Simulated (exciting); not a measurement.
## Core excitons at the Bi L₃ edge of Bi2O3

Aim: the Bi L₃ absorption edge of Bi2O3 with the electron–hole interaction treated explicitly, and what each term of the kernel does.

Program: exciting sodium. Level of theory: X-ray absorption, core-level Bethe-Salpeter equation, exchange and statically screened direct term, Tamm-Dancoff, all-electron LAPW+lo LDA. Results are calculated unless marked as measured.

### 1. The structure

It takes space group P-3m1 (No. 164, trigonal). Conventional cell: a = 3.854 Å, b = 3.854 Å, c = 5.927 Å, α = 90.00°, β = 90.00°, γ = 120.00°. Nearest to Bi lie 7 O at 2.30 to 2.65 Å. Nearest to O lie 6 Bi at 2.65 Å. Nearest to O lie 4 Bi at 2.30 to 2.34 Å. Farther neighbours and most contacts between anions are not listed.

Coordinates:

```xyz
5
Lattice="3.8535 0.0000 0.0000 -1.9268 3.3372 0.0000 0.0000 0.0000 5.9273" Properties=species:S:1:pos:R:3 pbc="T T T"
Bi    0.0000    2.2248    1.4434
Bi    1.9268    1.1124    4.4839
O     0.0000    0.0000    0.0000
O     0.0000    2.2248    3.7432
O     1.9268    1.1124    2.1841
```

Differences between curves are given as r.m.s. difference over r.m.s. height.

### 2. Ground state

The species files are the program's own, with muffin-tin radii set in the input.

input.xml

```
<input>
  <title>Bi2O3</title>
  <structure speciespath="." autormt="false" epslat="1.0e-5">
    <crystal>
      <basevect>7.2821033996 0.0000000000 0.0000000000</basevect>
      <basevect>-3.6410516998 6.3064865371 0.0000000000</basevect>
      <basevect>0.0000000000 0.0000000000 11.2008978070</basevect>
    </crystal>
    <species speciesfile="Bi.xml" rmt="2.240">
      <atom coord="0.3333333333 0.6666666667 0.2435176500"/>
      <atom coord="0.6666666667 0.3333333333 0.7564823500"/>
    </species>
    <species speciesfile="O.xml" rmt="1.976">
      <atom coord="0.0000000000 0.0000000000 0.0000000000"/>
      <atom coord="0.3333333333 0.6666666667 0.6315187100"/>
      <atom coord="0.6666666667 0.3333333333 0.3684812900"/>
    </species>
  </structure>
  <groundstate do="fromscratch" xctype="LDA_PW" ngridk="4 4 3" rgkmax="7" gmaxvr="14" nempty="8" swidth="0.001" maxscl="100" epsengy="1e-5"/>
</input>
```

Command:

```console
> OMP_NUM_THREADS=1 mpirun -n 2 exciting
```

Output:

```text
EXCITING SODIUM started
********************************************************************************
* Ground-state run starting from atomic densities                              *
********************************************************************************
+ Starting initialization                                                      +
 Lattice vectors (cartesian) :
      7.2821033996      0.0000000000      0.0000000000
     -3.6410516998      6.3064865371      0.0000000000
      0.0000000000      0.0000000000     11.2008978070
 Reciprocal lattice vectors (cartesian) :
      0.8628256099      0.4981525981     -0.0000000000
      0.0000000000      0.9963051963      0.0000000000
      0.0000000000     -0.0000000000      0.5609537213
 Unit cell volume                           :     514.3954863010
 Brillouin zone volume                      :       0.4822169324
 Species :    1 (Bi)
     parameters loaded from                 :    Bi.xml
     name                                   :    bismuth
     nuclear charge                         :     -83.00000000
     electronic charge                      :      83.00000000
     atomic mass                            :  380947.92830000
     muffin-tin radius                      :       2.24000000
     # of radial points in muffin-tin       :     600
     atomic positions (lattice) :
       1 :   0.00000000  0.00000000  0.00000000
       2 :   0.33333333  0.66666667  0.51296470
 Species :    2 (O)
     parameters loaded from                 :    O.xml
     name                                   :    oxygen
     nuclear charge                         :      -8.00000000
     electronic charge                      :       8.00000000
     atomic mass                            :   29165.12203000
     muffin-tin radius                      :       1.97600000
     # of radial points in muffin-tin       :     250
     atomic positions (lattice) :
       1 :   0.66666667  0.33333333  0.75648235
       2 :   0.00000000  0.00000000  0.38800106
       3 :   0.33333333  0.66666667  0.12496364
 Total number of atoms per unit cell        :       5
 Spin treatment                             :    spin-unpolarised
 Number of Bravais lattice symmetries       :      24
 Number of crystal symmetries               :      12
 k-point grid                               :       4    4    3
 Total number of k-points                   :       9
 k-point set is reduced with crystal symmetries
 R^MT_min * |G+k|_max (rgkmax)              :       7.00000000
 Species with R^MT_min                      :       2 (O)
 Maximum |G+k| for APW functions            :       3.54251012
 Maximum |G| for potential and density      :      14.00000000
 G-vector grid sizes                        :      36    36    50
 Total number of G-vectors                  :   23857
 Maximum angular momentum used for
     APW functions                          :       8
     computing H and O matrix elements      :       8
     potential and density                  :       8
     inner part of muffin-tin               :       2
 Total nuclear charge                       :    -190.00000000
 Total electronic charge                    :     190.00000000
 Total core charge                          :     142.00000000
 Total valence charge                       :      48.00000000
 Number of empty states                     :       8
 Total number of valence states             :      33
 Maximum Hamiltonian size                   :     432
 Maximum number of plane-waves              :     392
 Total number of local-orbitals             :      40
 Exchange-correlation type                  :       3
     Perdew-Wang, Phys. Rev. B 45, 13244 (1992)
 Smearing scheme                            :    Gaussian
 Smearing width                             :       0.00100000
 Using multisecant Broyden potential mixing
+ Ending initialization                                                        +
********************************************************************************
* Groundstate module started                                                   *
********************************************************************************
 Output level for this task is set to normal
+ Self-consistent loop started                                                 +
 Density and potential initialised from atomic data
+ SCF iteration number :    1                                                  +
 Total energy                               :    -43339.57965140
 _______________________________________________________________
 Fermi energy                               :         0.23348620
 Kinetic energy                             :     50697.09369855
 Coulomb energy                             :    -93237.42610827
 Exchange energy                            :      -780.03430403
 Correlation energy                         :       -19.21293765
 DOS at Fermi energy (states/Ha/cell)       :         0.00000000
 Electron charges :
     core                                   :       142.00000000
     core leakage                           :         0.02210181
     valence                                :        48.00000000
     interstitial                           :         5.79090388
     charge in muffin-tin spheres :
                  atom     1    Bi          :        79.19184364
                  atom     2    Bi          :        79.19184364
                  atom     3     O          :         8.58324164
                  atom     4     O          :         8.62108360
                  atom     5     O          :         8.62108360
     total charge in muffin-tins            :       184.20909612
     total charge                           :       190.00000000
 Estimated fundamental gap                  :         0.13218531
        valence-band maximum at    3      0.5000  0.0000  0.0000
     conduction-band minimum at    7      0.5000  0.0000  0.3333
[... further iterations ...]
| Convergence targets achieved. Performing final SCF iteration                 +
 Total energy                               :    -43364.51609804
 _______________________________________________________________
 Fermi energy                               :         0.26426813
 Kinetic energy                             :     50672.60489617
 Coulomb energy                             :    -93238.67145042
 Exchange energy                            :      -779.27348649
 Correlation energy                         :       -19.17605730
 DOS at Fermi energy (states/Ha/cell)       :         0.00000000
 Electron charges :
     core                                   :       142.00000000
     core leakage                           :         0.02166639
     valence                                :        48.00000000
     interstitial                           :         6.94379547
     charge in muffin-tin spheres :
                  atom     1    Bi          :        79.49550415
                  atom     2    Bi          :        79.49550415
                  atom     3     O          :         7.91327219
                  atom     4     O          :         8.07596202
                  atom     5     O          :         8.07596202
     total charge in muffin-tins            :       183.05620453
     total charge                           :       190.00000000
 Estimated fundamental gap                  :         0.05555655
        valence-band maximum at    3      0.5000  0.0000  0.0000
     conduction-band minimum at    5      0.0000  0.0000  0.3333
+ Self-consistent loop stopped                                                 +
 STATE.OUT is written
********************************************************************************
* Groundstate module stopped                                                   *
********************************************************************************
 Total time spent (seconds)                 :        42.55
| EXCITING SODIUM stopped                                                      =
```

The job ended after 44 s (2 MPI ranks of Arm Neoverse V1, shared host).

The mesh shows a gap of 1.51 eV. Core levels (Dirac, from the valence top):

| atom | level | energy (eV) |
| --- | --- | --- |
| Bi | 3s1/2 | -3914.2 |
| Bi | 3p1/2 | -3627.4 |
| Bi | 3p3/2 | -3108.5 |
| Bi | 3d3/2 | -2637.7 |
| Bi | 3d5/2 | -2527.6 |
| Bi | 4s1/2 | -893.9 |
| Bi | 4p1/2 | -769.2 |
| Bi | 4p3/2 | -641.1 |
| Bi | 4d3/2 | -438.2 |
| Bi | 4d5/2 | -414.3 |
| Bi | 4f5/2 | -150.7 |
| Bi | 4f7/2 | -145.2 |
| Bi | 5s1/2 | -152.7 |
| Bi | 5p1/2 | -109.4 |
| Bi | 5p3/2 | -84.5 |

### 3. A richer basis for the empty states

Each species file gets more local orbitals, built from u and its energy derivative at 0.15 Ha and u at 0.9 Ha.

input.xml is that of step 2.

SPECIES.xml, added lines

```
<lo l="L">  <!-- L = 0, 1, 2, and 3 from Cs on -->
  <wf matchingOrder="0" trialEnergy="0.1500" searchE="false"/>
  <wf matchingOrder="1" trialEnergy="0.1500" searchE="false"/>
  <wf matchingOrder="0" trialEnergy="0.9000" searchE="false"/>
</lo>
```

Command:

```console
> OMP_NUM_THREADS=1 mpirun -n 2 exciting
```

Output:

```text
EXCITING SODIUM started
********************************************************************************
* Ground-state run starting from atomic densities                              *
********************************************************************************
+ Starting initialization                                                      +
[... lattice and species ...]
 Spin treatment                             :    spin-unpolarised
 Number of Bravais lattice symmetries       :      24
[...]
valence-band maximum at    3      0.5000  0.0000  0.0000
     conduction-band minimum at    5      0.0000  0.0000  0.3333
+ Self-consistent loop stopped                                                 +
 STATE.OUT is written
********************************************************************************
* Groundstate module stopped                                                   *
********************************************************************************
 Total time spent (seconds)                 :        48.32
| EXCITING SODIUM stopped                                                      =
[key lines of the parts left out:]
Total energy                               :    -43364.51897819
Fermi energy                               :         0.26501481
```

Run time: 50 s. Hardware: 2 MPI ranks.

Against the first ground state the total energy moves by -16 meV an atom and the gap by -0.01 eV.

[end of part 1 of 3]

[Banner, clock and machine lines of the logs are left out without a mark of their own.]

[Logs are printed without paths, hosts, clocks, repeated set-up lines and the standing remarks that a program may print on its own settings, such as how far it seeks lower states.]

[Hosts, paths, dates, database ids (printed as entryN), source tags and the programs' standing remarks are cut or masked in the printed files.]
